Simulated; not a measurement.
# The vacancy V_O (site 1) in HfO2 (P2_1/c) at charge +1

How does the lattice of HfO2 (P2_1/c) respond to V_O (site 1) at charge +1, and which states lie at the filling edge? The model is a cell of 48 host atoms with 1 O taken out.

Method: plane-wave PAW DFT, r2SCAN; relaxation and single points of a defect supercell at fixed charge in a uniform background.

### Step 1. Starting point

The cell holds 47 atoms: 16 Hf and 31 O. Its edges and angles: a = 9.485 Å, b = 8.494 Å, c = 9.485 Å, α = 110.9°, β = 113.8°, γ = 108.0°. It derives from HfO2 (space group P2_1/c). Nearest the centre at fractional (0.618, 0.463, 0.603): Hf15 at 2.14 Å, Hf10 at 2.16 Å, Hf3 at 2.24 Å, Hf8 at 2.25 Å, O43 at 2.53 Å, O24 at 2.57 Å, O17 at 2.65 Å, O20 at 2.65 Å. The cell carries charge +1.

The host's dielectric constants go in as inputs: principal values (4.69, 5.07, 5.10) for the electrons alone, principal values (14.94, 18.84, 20.97) with the ions, from a response run on this crystal (DFPT, PBEsol) at that run's own cell.

The cell's shortest repeat is 8.5 Å.

The total moment is held at 1 μB.

### Step 2. Geometry, r2SCAN

Each atom starts 0.05 Å or so off its site in a random direction. Forces are taken at one point at (¼, ¼, ¼). The cell holds 1 electron fewer than the neutral one, with a uniform background that keeps it neutral on the whole. The electron count is odd, so at least one spin is unpaired; this run locks the moment at 1 μB.

Contents of qp1_M1.relax/input.yaml:

```yaml
crystal:
  lattice:
    - [-5.98994583, 5.18131446, 5.21944673]
    - [4.23950636, -5.18131446, 5.22822711]
    - [5.98994583, 5.18131446, -5.21944673]
  atoms:
    - { symbol: Hf, position: [0.08321707, 0.4922194, 0.86717502] }
    - { symbol: Hf, position: [0.08321707, 0.9922194, 0.36717502] }
    - { symbol: Hf, position: [0.58321707, 0.4922194, 0.36717502] }
    - { symbol: Hf, position: [0.58321707, 0.9922194, 0.86717502] }
    - { symbol: Hf, position: [0.37495562, 0.2577806, 0.84099766] }
    - { symbol: Hf, position: [0.37495562, 0.7577806, 0.34099766] }
    - { symbol: Hf, position: [0.87495562, 0.2577806, 0.34099766] }
    - { symbol: Hf, position: [0.87495562, 0.7577806, 0.84099766] }
    - { symbol: Hf, position: [0.41678293, 0.0077806, 0.13282498] }
    - { symbol: Hf, position: [0.41678293, 0.5077806, 0.63282498] }
    - { symbol: Hf, position: [0.91678293, 0.0077806, 0.63282498] }
    - { symbol: Hf, position: [0.91678293, 0.5077806, 0.13282498] }
    - { symbol: Hf, position: [0.12504438, 0.2422194, 0.15900234] }
    - { symbol: Hf, position: [0.12504438, 0.7422194, 0.65900234] }
    - { symbol: Hf, position: [0.62504438, 0.2422194, 0.65900234] }
    - { symbol: Hf, position: [0.62504438, 0.7422194, 0.15900234] }
    - { symbol: O, position: [0.36039679, 0.2132095, 0.5951843] }
    - { symbol: O, position: [0.36039679, 0.7132095, 0.0951843] }
    - { symbol: O, position: [0.86039679, 0.2132095, 0.0951843] }
    - { symbol: O, position: [0.86039679, 0.7132095, 0.5951843] }
    - { symbol: O, position: [0.3819748, 0.0367905, 0.89718728] }
    - { symbol: O, position: [0.3819748, 0.5367905, 0.39718728] }
    - { symbol: O, position: [0.8819748, 0.0367905, 0.39718728] }
    - { symbol: O, position: [0.8819748, 0.5367905, 0.89718728] }
    - { symbol: O, position: [0.13960321, 0.2867905, 0.4048157] }
    - { symbol: O, position: [0.13960321, 0.7867905, 0.9048157] }
    - { symbol: O, position: [0.63960321, 0.2867905, 0.9048157] }
    - { symbol: O, position: [0.63960321, 0.7867905, 0.4048157] }
    - { symbol: O, position: [0.1180252, 0.4632095, 0.10281272] }
    - { symbol: O, position: [0.1180252, 0.9632095, 0.60281272] }
    - { symbol: O, position: [0.6180252, 0.4632095, 0.60281272] }
    - { symbol: O, position: [0.6180252, 0.9632095, 0.10281272] }
    - { symbol: O, position: [0.33886933, 0.20710291, 0.20170908] }
    - { symbol: O, position: [0.33886933, 0.70710291, 0.70170908] }
    - { symbol: O, position: [0.83886933, 0.20710291, 0.70170908] }
    - { symbol: O, position: [0.83886933, 0.70710291, 0.20170908] }
    - { symbol: O, position: [0.49460617, 0.04289709, 0.38176642] }
    - { symbol: O, position: [0.49460617, 0.54289709, 0.88176642] }
    - { symbol: O, position: [0.99460617, 0.04289709, 0.88176642] }
    - { symbol: O, position: [0.99460617, 0.54289709, 0.38176642] }
    - { symbol: O, position: [0.16113067, 0.29289709, 0.79829092] }
    - { symbol: O, position: [0.16113067, 0.79289709, 0.29829092] }
    - { symbol: O, position: [0.66113067, 0.29289709, 0.29829092] }
    - { symbol: O, position: [0.66113067, 0.79289709, 0.79829092] }
    - { symbol: O, position: [0.00539383, 0.45710291, 0.61823358] }
    - { symbol: O, position: [0.00539383, 0.95710291, 0.11823358] }
    - { symbol: O, position: [0.50539383, 0.45710291, 0.11823358] }
    - { symbol: O, position: [0.50539383, 0.95710291, 0.61823358] }
  supercell: [1, 1, 1]
  defects: [{ vacancy: 30 }]
total_charge: 1
basis:
  ecutwfc: 500
  xc_grid: 2
hamiltonian:
  xc: r2scan
  pseudopotentials: { kind: paw, paw: { folder: soft_1 } }
kpoints:
  mp_grid: { grid: [1, 1, 1], shift: [0.25, 0.25, 0.25] }
magnetization:
  spin_polarized: true
  initial_magnetization: 1
  spin_locking: { lock_magnetization: hard }
scf:
  occupations: { method: fixed }
  max_iter: 80
output:
  forces: true
  charged_corrections:
    epsilon: [[5.04, 0.0, 0.14], [0.0, 5.07, 0.0], [0.14, 0.0, 4.75]]
    static_epsilon: [[20.65, 0.0, 1.35], [0.0, 18.84, 0.0], [1.35, 0.0, 15.26]]
relax:
  f_tol: 0.02
  max_steps: 80
  random_displacement: { amplitude: 0.05, seed: 6015 }
checkpoint:
  write: "../qp1_M1.relax.run"
  compress: false
  write_wavefunctions: true
  write_every: 100000
```

Command:

```
$ dft run input.yaml --threads 4 --pin off --max-ram 15073MiB --backend cpu --events-out ev --progress --plain --runs-dir out
```

Numbers of over 12 decimals in the logs are rounded to 6 here.

The log of the run:

```text
[... repeated set-up lines and file paths are left out, and long positions are rounded to six places ...]
Warning: This run holds its total moment fixed (magnetization.spin_locking.lock_magnetization: hard) and mixes its density by anderson or broyden (scf.mixing.algorithm, typed or taken by auto). [...]
Engine: dft, aarch64-unknown-linux-gnu
Pseudopotentials: kind: paw
Pseudopotential: Hf, paw, valence charge 26, recommended cutoff 500 eV (meta_gga), soft_1/Hf.paw
Pseudopotential: O, paw, valence charge 6, recommended cutoff 500 eV (meta_gga), soft_1/O.paw
Functional definition: r2SCAN
  parameter k0 = 0.174
  parameter k1 = 0.065
  parameter a1 = 4.9479
  exchange = r2scan_x(k0 = k0, k1 = k1, a1 = a1)
  correlation = r2scan_c
Crystal: 47 atoms, lattice volume = 553.827 Å³
Basis set: ecut = 500 eV, 14069 PW (Γ), exchange–correlation on 144×128×144 points (8 copies of the dense FFT grid, shifted against one another)
Bands: 362, of which v1, the nominal top of the filled ones, is band 301 counted from 1 (300 counted from 0)
Symmetry: 1 space group operations
k-points: 1
Non-local potential: Hf, projectors of the file, l = 0: 3, l = 1: 2, l = 2: 2, l = 3: 3
Non-local potential: O, projectors of the file, l = 0: 2, l = 1: 2, l = 2: 1
PAW form: soft (Blöchl's): semilocal exchange-correlation on the pseudo side does not see the compensation charge
PAW frozen core: Hf, regenerated for the run's functional (the file was generated under x = pbe(κ = 0.804, μ = 0.219515), c = pbe(β = 0.066725))
PAW frozen core: O, regenerated for the run's functional (the file was generated under x = pbe(κ = 0.804, μ = 0.219515), c = pbe(β = 0.066725))
PAW one-centre angular grid: Hf, 974 points (default); XC on 224 Gauss nodes
PAW one-centre angular grid: O, 302 points (default); XC on 160 Gauss nodes
Initial density: superposition of atomic densities (chi_scale 0.1, normalization cell, long waves kept (reshape's long-wave potential 0.22 eV rms))
Starting moments: Σ|m| = 1 μB on 47 of 47 sites
Initial wavefunctions: pseudopotential atomic-orbital guess
Functional: x = r2scan, c = r2scan; τ floored in thin density (d = 2e-4 eV/Å³)
SCF iter   1: F=—  HF=-269483.891534 eV  |F-HF|=—  |Δ(HF+E_count)|=         —  Δρ=4.87e-2 (↑4.71e-2 ↓4.87e-2)  dr2=4.24e1  dr2_τ=6.16e-1  dr2_m=6.72e-2  M=1.000 μB ∫|m|=1.077 μB  β_m=1.20  ethr=3.10e-3  ⟨swp⟩=5.0  Hψ=1968  notcnv=0  defer=114
preconditioner: auto → Resta (q_TF=auto, 2.766 Å⁻¹)  ε∞=4.5  [insulator: Δε(μ)=1.293 eV  Ē_g=20.156 eV  n_scr=202 (ndim 8)  ℏωp=37.6 eV  f_vac=0.007  ε∞_Penn≈4.5]
spin=Collinear: Resta preconditioning applied to the charge; magnetization (m = ρ↑ − ρ↓) channel mixes plain (no charge-response kernel on spin).
SCF iter   2: F=—  HF=-269478.435196 eV  |F-HF|=—  |Δ(HF+E_count)|=    5.46e0  Δρ=3.23e-2 (↑3.23e-2 ↓3.23e-2)  dr2=1.95e1  dr2_τ=2.32e-1  dr2_m=2.50e-3  M=1.000 μB ∫|m|=1.119 μB  β_m=1.20  ethr=3.10e-3  ⟨swp⟩=2.5  Hψ=1225  notcnv=0  defer=114  κ⁻¹=1.0e0(r=1)
SCF iter   3: F=—  HF=-269476.107700 eV  |F-HF|=—  |Δ(HF+E_count)|=    2.33e0  Δρ=1.41e-2 (↑1.41e-2 ↓1.41e-2)  dr2=4.29e0  dr2_τ=8.31e-2  dr2_m=2.26e-3  M=1.000 μB ∫|m|=1.071 μB  β_m=1.20  ethr=3.10e-3  ⟨swp⟩=2.0  Hψ=1188  notcnv=0  defer=118  κ⁻¹=1.2e-1(r=2)
SCF iter   4: F=—  HF=-269475.615470 eV  |F-HF|=—  |Δ(HF+E_count)|=   4.92e-1  Δρ=5.26e-3 (↑5.21e-3 ↓5.26e-3)  dr2=5.55e-1  dr2_τ=6.54e-3  dr2_m=6.31e-4  M=1.000 μB ∫|m|=1.062 μB  β_m=1.20  ethr=7.14e-4  ⟨swp⟩=3.0  Hψ=1222  notcnv=0  defer=119  κ⁻¹=1.3e-2(r=3)
SCF iter   5: F=—  HF=-269475.788601 eV  |F-HF|=—  |Δ(HF+E_count)|=   1.73e-1  Δρ=3.75e-3 (↑3.75e-3 ↓3.72e-3)  dr2=1.92e-1  dr2_τ=4.53e-3  dr2_m=3.47e-4  M=1.000 μB ∫|m|=1.062 μB  β_m=1.20  ethr=9.23e-5  ⟨swp⟩=2.5  Hψ=1312  notcnv=0  defer=119  κ⁻¹=2.0e-3(r=4)
SCF iter   6: F=—  HF=-269475.848363 eV  |F-HF|=—  |Δ(HF+E_count)|=   5.98e-2  Δρ=1.16e-3 (↑1.13e-3 ↓1.16e-3)  dr2=2.43e-2  dr2_τ=3.70e-4  dr2_m=3.19e-4  M=1.000 μB ∫|m|=1.065 μB  β_m=1.20  ethr=3.20e-5  ⟨swp⟩=3.5  Hψ=1314  notcnv=0  defer=119  κ⁻¹=8.1e-4(r=5)
SCF iter   7: F=—  HF=-269475.832395 eV  |F-HF|=—  |Δ(HF+E_count)|=   1.60e-2  Δρ=5.54e-4 (↑5.54e-4 ↓5.46e-4)  dr2=5.37e-3  dr2_τ=1.17e-4  dr2_m=1.62e-5  M=1.000 μB ∫|m|=1.062 μB  β_m=1.20  ethr=4.04e-6  ⟨swp⟩=3.0  Hψ=945  notcnv=0  defer=119  κ⁻¹=1.5e-4(r=6)
SCF iter   8: F=—  HF=-269475.844294 eV  |F-HF|=—  |Δ(HF+E_count)|=   1.19e-2  Δρ=3.32e-4 (↑3.25e-4 ↓3.32e-4)  dr2=1.48e-3  dr2_τ=4.10e-5  dr2_m=7.79e-6  M=1.000 μB ∫|m|=1.061 μB  β_m=1.20  ethr=8.94e-7  ⟨swp⟩=2.0  Hψ=1272  notcnv=0  defer=119  κ⁻¹=3.1e-5(r=7)
SCF iter   9: F=—  HF=-269475.847612 eV  |F-HF|=—  |Δ(HF+E_count)|=   3.32e-3  Δρ=2.30e-4 (↑2.30e-4 ↓2.22e-4)  dr2=5.97e-4  dr2_τ=1.64e-5  dr2_m=1.17e-6  M=1.000 μB ∫|m|=1.062 μB  β_m=1.20  ethr=2.47e-7  ⟨swp⟩=2.0  Hψ=1215  notcnv=0  defer=119  κ⁻¹=9.7e-6(r=8)
SCF iter  10: F=—  HF=-269475.848176 eV  |F-HF|=—  |Δ(HF+E_count)|=   5.64e-4  Δρ=1.21e-4 (↑1.17e-4 ↓1.21e-4)  dr2=1.63e-4  dr2_τ=2.87e-6  dr2_m=2.11e-7  M=1.000 μB ∫|m|=1.062 μB  β_m=1.20  ethr=9.93e-8  ⟨swp⟩=2.0  Hψ=1212  notcnv=0  defer=119  κ⁻¹=2.3e-6(r=8)
SCF iter  11: F=—  HF=-269475.848188 eV  |F-HF|=—  |Δ(HF+E_count)|=   1.17e-5  Δρ=2.62e-5 (↑2.62e-5 ↓2.57e-5)  dr2=1.01e-5  dr2_τ=2.98e-7  dr2_m=2.14e-7  M=1.000 μB ∫|m|=1.061 μB  β_m=1.20  ethr=2.72e-8  ⟨swp⟩=2.0  Hψ=798  notcnv=0  defer=119  κ⁻¹=3.2e-6(r=8)
SCF iter  12: F=—  HF=-269475.848206 eV  |F-HF|=—  |Δ(HF+E_count)|=   1.76e-5  Δρ=1.78e-5 (↑1.78e-5 ↓1.72e-5)  dr2=3.34e-6  dr2_τ=1.02e-7  dr2_m=1.04e-8  M=1.000 μB ∫|m|=1.062 μB  β_m=1.20  ethr=1.66e-9  ⟨swp⟩=4.0  Hψ=2062  notcnv=0  κ⁻¹=3.6e-6(r=8)
SCF iter  13: F=-269475.848221 eV  HF=-269475.848217 eV  |F-HF|=3.66e-6  |Δ(HF+E_count)|=   1.15e-5  Δρ=9.99e-6 (↑9.65e-6 ↓9.99e-6)  dr2=1.06e-6  dr2_τ=3.19e-8  dr2_m=7.21e-9  M=1.000 μB ∫|m|=1.062 μB  ethr=5.56e-10  ⟨swp⟩=3.0  Hψ=1933  notcnv=0
SCF 1 converged in 13 iterations: F = -269475.848221 eV  dr2 = 1.06e-6
  greatest PAW one-centre occupation: 0.999 electrons in one spin orbital (limit 2), on the Hf atom at site 0 (counted from 0), in its partial waves of l = 3
relax step   1: F+E_penalty+E_count = -269475.84822090 eV  Δ(F+E_penalty+E_count) = +0.000e0 eV  max|allowed force component| = 2.378e0 eV/Å  Δτ_max = 0.0000 Å  (13 SCF iters, dr2 threshold 1.00e-5 eV, accepted)
[... the SCF cycles and remarks between the steps are left out from here to the last step ...]
relax step   2: F+E_penalty+E_count = -269476.62090533 eV  Δ(F+E_penalty+E_count) = -7.727e-1 eV  max|allowed force component| = 1.822e0 eV/Å  Δτ_max = 0.1765 Å  (10 SCF iters, dr2 threshold 1.00e-4 eV, accepted)
[...]
SCF iter   3: F=—  HF=-269477.352029 eV  |F-HF|=—  |Δ(HF+E_count)|=   5.57e-5  Δρ=9.49e-5 (↑9.49e-5 ↓9.49e-5)  dr2=9.93e-5  dr2_τ=1.98e-6  dr2_m=4.42e-8  M=1.000 μB ∫|m|=1.055 μB  β_m=1.20  ethr=7.08e-8  ⟨swp⟩=2.0  Hψ=1180  notcnv=0  defer=115  κ⁻¹=4.1e-2(r=2)
SCF iter   4: F=—  HF=-269477.353096 eV  |F-HF|=—  |Δ(HF+E_count)|=   1.07e-3  Δρ=4.30e-5 (↑4.30e-5 ↓4.29e-5)  dr2=1.90e-5  dr2_τ=3.53e-7  dr2_m=7.30e-9  M=1.000 μB ∫|m|=1.055 μB  β_m=1.20  ethr=1.65e-8  ⟨swp⟩=2.0  Hψ=1186  notcnv=0  defer=115  κ⁻¹=7.7e-4(r=3)
SCF iter   5: F=—  HF=-269477.353102 eV  |F-HF|=—  |Δ(HF+E_count)|=   6.27e-6  Δρ=1.90e-5 (↑1.90e-5 ↓1.90e-5)  dr2=4.85e-6  dr2_τ=7.62e-8  dr2_m=1.14e-8  M=1.000 μB ∫|m|=1.055 μB  β_m=1.20  ethr=3.16e-9  ⟨swp⟩=2.0  Hψ=978  notcnv=0  defer=118  κ⁻¹=2.9e-4(r=4)
SCF iter   6: F=—  HF=-269477.353103 eV  |F-HF|=—  |Δ(HF+E_count)|=   5.02e-7  Δρ=5.46e-6 (↑5.36e-6 ↓5.46e-6)  dr2=5.60e-7  dr2_τ=7.50e-9  dr2_m=3.90e-9  M=1.000 μB ∫|m|=1.055 μB  β_m=1.20  ethr=8.06e-10  ⟨swp⟩=2.0  Hψ=1186  notcnv=0  defer=119  κ⁻¹=1.0e-4(r=5)
SCF iter   7: F=—  HF=-269477.353103 eV  |F-HF|=—  |Δ(HF+E_count)|=   9.85e-8  Δρ=4.19e-6 (↑4.11e-6 ↓4.19e-6)  dr2=1.47e-7  dr2_τ=2.86e-9  dr2_m=8.47e-10  M=1.000 μB ∫|m|=1.055 μB  β_m=1.20  ethr=9.31e-11  ⟨swp⟩=2.0  Hψ=1133  notcnv=0  defer=119  κ⁻¹=1.5e-5(r=6)
SCF iter   8: F=-269477.353103 eV  HF=-269477.353103 eV  |F-HF|=5.62e-8  |Δ(HF+E_count)|=   1.27e-7  Δρ=3.01e-6 (↑3.01e-6 ↓2.98e-6)  dr2=6.81e-8  dr2_τ=1.38e-9  dr2_m=2.12e-10  M=1.000 μB ∫|m|=1.055 μB  ethr=1.66e-11  ⟨swp⟩=4.0  Hψ=2235  notcnv=0
SCF 5 converged in 8 iterations: F = -269477.353103 eV  dr2 = 6.81e-8
relax step   5: F+E_penalty+E_count = -269477.35310291 eV  Δ(F+E_penalty+E_count) = -9.637e-4 eV  max|allowed force component| = 8.481e-3 eV/Å  Δτ_max = 0.0089 Å  (8 SCF iters, accepted)
NSCF: frozen V_eff on 1 k-points
the band table was solved once a step of the walk had ended and its energy, with any forces and stress, was formed, with the checks that follow a solve (2717 applications of the Hamiltonian). They found nothing against the state; [...]
iter 1 solved again at ethr=1.13e-11 eV; its pass at ethr=3.10e-3 eV (dr2=6.81e-8 eV) is discarded
SCF iter   1: F=—  HF=-269477.353103 eV  |F-HF|=—  |Δ(HF+E_count)|=         —  Δρ=3.01e-6 (↑3.01e-6 ↓2.98e-6)  dr2=6.81e-8  dr2_τ=1.38e-9  dr2_m=2.12e-10  M=1.000 μB ∫|m|=1.055 μB  β_m=1.20  ethr=1.13e-11  ⟨swp⟩=2.0  Hψ=2203  notcnv=0
SCF iter   2: F=-269477.353103 eV  HF=-269477.353103 eV  |F-HF|=3.16e-8  |Δ(HF+E_count)|=   2.92e-8  Δρ=2.32e-6 (↑2.32e-6 ↓2.32e-6)  dr2=4.41e-8  dr2_τ=7.65e-10  dr2_m=6.26e-12  M=1.000 μB ∫|m|=1.055 μB  ethr=1.13e-11  ⟨swp⟩=3.0  Hψ=1932  notcnv=0
SCF 6 converged in 2 iterations: F = -269477.353103 eV  dr2 = 4.41e-8
NSCF: frozen V_eff on 1 k-points
the band table was solved once a step of the walk had ended and its energy, with any forces and stress, was formed, with the checks that follow a solve (1976 applications of the Hamiltonian). They found nothing against the state; [...]
SCF converged after 2 iterations
Stability not checked: this state was not tested for a lower state beside it, because the mixer in use, unlike msr1, does not test its closes by its own steps (another_mixer; see scf.mixing.algorithm and scf.lower_state_search)
Magnetization: 1.0000 μB (301.0000 up, 300.0000 down)
Absolute magnetization: 1.0540 μB (∫|ρ↑−ρ↓|, with the PAW one-centre terms)
Spin contamination: 0.0017 ħ² per cell (⟨S²⟩ above its minimum at these occupations)
Per-site moments (μB) at R_I (Å): [(0.000842967, 0.837429), (0.000951384, 0.840372), (0.017073, 0.817228), [... 44 left out ...]
Free energy (F): -269477.353103 eV
Harris-Foulkes:  -269477.353103 eV  (|F-HF|=3.16e-8)
Internal energy: -269477.353103 eV  (E = F + TS)
E sigma→0 (E₀):  -269477.353103 eV
Fermi energy:    14.628329 (↑ 14.628329, ↓ 12.126241) eV
--- Per-component energies (eV) ---
  E_band       = -1243.673534
  E_kinetic    = 11738.556050
  E_local      = -118915.160093  (includes V_loc(G=0)·N_el)
  E_nonlocal   = 2578.917476
  E_hartree    = 56531.619053
  E_xc         = -6232.458635
  E_vxc        = -7653.846892  (∫ρ·V_xc dr)
  E_paw        = -128680.518697  (= ΣΔE_a)
  E_vpaw       = -2478.502994  (= ΣTr[D̂ρ^β])
  E_aug_tail   = 0.009818  (compensation charges beyond the density's cutoff)
  E_vtau       = 423.116271  (kinetic-family band-sum trace: ∫τ·v_τ [+ j·A + Jᵃ·Aᵃ] dr)
  E_ewald      = -86502.472766
  E_core_change = 4.154691  (= ΣΔE_core)
  E_smearing   = -0.000000  (= −TS)
  E_closure    = 0.000000  (closes the sum)
  E_deformation_potential = 22.011442  (in the stress; not in F)
  Σ components = -269477.353103   (vs F -269477.353103, Δ=0.00e0)
--- Forces (eV/Å), atoms counted from 1 ---
  atom   1  Hf     0.00554093     0.00015330     0.00186643
  atom   2  Hf     0.00057118     0.00044117    -0.00299108
  atom   3  Hf    -0.00848598    -0.00212978     0.00794833
  [... 4 atoms left out ...]
  atom   8  Hf     0.00051741     0.00282277    -0.00317511
  [... 1 atom left out ...]
  atom  10  Hf     0.00198728    -0.00224837    -0.00115565
  [... 4 atoms left out ...]
  atom  15  Hf     0.00539198    -0.00345215     0.00075109
  [... 1 atom left out ...]
  atom  17  O     -0.00298324    -0.00007014     0.00228059
  [... 2 atoms left out ...]
  atom  20  O      0.00222961     0.00114930    -0.00219927
  [... 1 atom left out ...]
  atom  22  O     -0.00111853     0.00005968    -0.00190504
  [... 1 atom left out ...]
  atom  24  O     -0.00290193    -0.00234909    -0.00120155
  [... 11 atoms left out ...]
  atom  36  O      0.00039697     0.00431958    -0.00062130
  [... 6 atoms left out ...]
  atom  43  O     -0.00011614    -0.00313176     0.00420861
  [... 4 atoms left out ...]
  max |Σ_I F_I| component: 1.04e-3 eV/Å
--- Charged-cell corrections in eV (Makov–Payne, q = +1.000 e, ε = [[20.650, 0.000, 1.350], [0.000, 18.840, 0.000], [1.350, 0.000, 15.260]]) ---
  F (periodic)     = -269477.353103  (uncorrected; the corrections below are reported, never added to it)
  E_corr1          = +0.139415  (monopole, q²α_M/2ε̄L, of the cell on which ε is isotropic)
  F Makov-Payne    = -269477.213688  (F + E_corr1; no measured alignment; for a localised charge, not one spread in a band: unchecked)
  no potential alignment in this run, which stands beside a crystal: run the host's input off dft write-host-input, and read the two finished runs by dft place-levels (neither reads a slab, a wire or a sheet, whose cell leaves a vacuum)
--- Band table (eV) ---
  k-point 0 ↑: bands = ["-49.6055", "-49.5292", "-49.5124", "-49.5086", [... 354 left out ...] "21.5574", "21.5926", "21.7028", "21.7969"]
  k-point 0 ↓: bands = ["-49.6032", "-49.5124", "-49.5079", "-49.5067", [... 354 left out ...] "21.5745", "21.6214", "21.7284", "21.8157"]
--- Relaxed structure (5 steps of the walk, 5 accepted, 0 SCFs on fresh bases) ---
  F+E_penalty+E_count = -269477.35310291 eV   max|allowed force component| = 8.481e-3 eV/Å
  atoms:
    - { symbol: Hf, position: [0.083375, 0.490459, 0.865836] }
    - { symbol: Hf, position: [0.085218, 0.993364, 0.369521] }
    - { symbol: Hf, position: [0.581985, 0.491424, 0.357977] }
    [... 4 atoms left out ...]
    - { symbol: Hf, position: [0.885831, 0.769633, 0.852089] }
    [... 1 atom left out ...]
    - { symbol: Hf, position: [0.411543, 0.509235, 0.634747] }
    [... 4 atoms left out ...]
    - { symbol: Hf, position: [0.624428, 0.231913, 0.660527] }
    [... 1 atom left out ...]
    - { symbol: O, position: [0.367102, 0.217905, 0.595164] }
    [... 2 atoms left out ...]
    - { symbol: O, position: [0.854408, 0.706465, 0.597208] }
    [... 1 atom left out ...]
    - { symbol: O, position: [0.386935, 0.536715, 0.400587] }
    [... 1 atom left out ...]
    - { symbol: O, position: [0.867698, 0.529618, 0.879946] }
    [... 11 atoms left out ...]
    - { symbol: O, position: [0.495569, 0.043722, 0.383904] }
    [... 6 atoms left out ...]
    - { symbol: O, position: [0.659560, 0.781156, 0.790721] }
    [... 4 atoms left out ...]
```

The job ended after 4.1 min (4 threads of Arm Neoverse V2, shared host; peak memory 3.3 GiB; 16 min of CPU time).

Step by step:

| step | energy less that of the first step (eV) | largest force component (eV/Å) |
| --- | --- | --- |
| 1 | 0.0000 | 2.3779 |
| 2 | -0.7727 | 1.8221 |
| 3 | -1.4902 | 0.1764 |
| 4 | -1.5039 | 0.0503 |
| 5 | -1.5049 | 0.0085 |

The atoms that moved most (Å, from the sites as typed, ahead of the random displacement, the mean shift of all atoms taken out):

```
atom      dx      dy      dz  length
 O24  -0.045  -0.134  -0.024   0.144
 Hf8   0.055   0.044   0.059   0.092
 O43  -0.082   0.005  -0.032   0.089
Hf15  -0.028   0.050  -0.067   0.088
 Hf3  -0.048  -0.058   0.036   0.083
 O20   0.023   0.006  -0.079   0.082
Hf10   0.052  -0.033  -0.032   0.069
 O17  -0.017   0.002   0.058   0.060
```

The largest force component ends at 0.0085 eV/Å, within the tolerance of 0.02 eV/Å. The energy fell by 1.50 eV, counted from the randomly displaced start.

The atoms nearest to the centre after the run:

| atom | distance (Å) |
| --- | --- |
| Hf10 | 2.225 |
| Hf15 | 2.231 |
| Hf3 | 2.318 |
| Hf8 | 2.343 |
| O24 | 2.435 |
| O43 | 2.443 |
| O20 | 2.570 |
| O17 | 2.587 |

[end of part 1 of 2]

[Logs are printed without paths, hosts, clocks, repeated set-up lines and the standing remarks that a program may print on its own settings, such as how far it seeks lower states.]

[Hosts, paths, dates, database ids (printed as entryN), source tags and the programs' standing remarks are cut or masked in the printed files.]

[A defect's name tells the site on which it was built; relaxed atoms can leave that site.]

[For some hosts the program warned that the k-mesh of the response run may be too coarse for force constants and the static dielectric constant; such warnings are not shown here.]
